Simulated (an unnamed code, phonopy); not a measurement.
Entries from a set of simulations; values are calculated unless marked as measured.

```cif
data_pt
_symmetry_space_group_name_H-M 'Fm-3m'
_symmetry_Int_Tables_number 225
_cell_length_a 3.9177
_cell_length_b 3.9177
_cell_length_c 3.9177
_cell_angle_alpha 90.000
_cell_angle_beta 90.000
_cell_angle_gamma 90.000
_cell_volume 60.13
loop_
_atom_site_label
_atom_site_type_symbol
_atom_site_symmetry_multiplicity
_atom_site_Wyckoff_symbol
_atom_site_fract_x
_atom_site_fract_y
_atom_site_fract_z
_atom_site_occupancy
Pt1 Pt 4 a 0.00000 0.00000 0.00000 1
_calc_subject 'Grüneisen parameters and expansion of Pt (Fm-3m)'
_calc_method 'DFT PBEsol, scalar-relativistic, plane waves, PAW; PAW set soft_1'
_calc_program 'unnamed code and phonopy 4.10.0'
_calc_settings_of_one_run 'cutoff 420 eV, 20×20×20 k-mesh, Methfessel-Paxton occupations, smearing width 0.2 eV, search for lower states off, 4×4×4 q-mesh, PAW set soft 1'
_calc_cost '14 runs, 7.6 min in all on 8 threads of Arm Neoverse V2, shared host (the runs of this entry)'
_calc_notes 'The fit leaves out the electrons’ free energy, which adds to C_P and to the expansion of a metal at high temperature.'
_calc_volume_expansion_coefficient_at_300_k '27.51 1e-6/K'
_calc_isothermal_bulk_modulus_at_300_k '272.2 GPa'
_calc_c_p_at_300_k '24.79 J/mol-atom/K'
_calc_grueneisen_parameter_at_300_k '2.825'
_calc_mean_mode_grueneisen_parameter_at_300_k '2.77'
```

[Logs are printed without paths, hosts, clocks, repeated set-up lines and the standing remarks that a program may print on its own settings, such as how far it seeks lower states.]

[Hosts, paths, dates, database ids (printed as entryN), source tags and the programs' standing remarks are cut or masked in the printed files.]

[A step with changed settings may run another functional than the one named; its input shows which.]
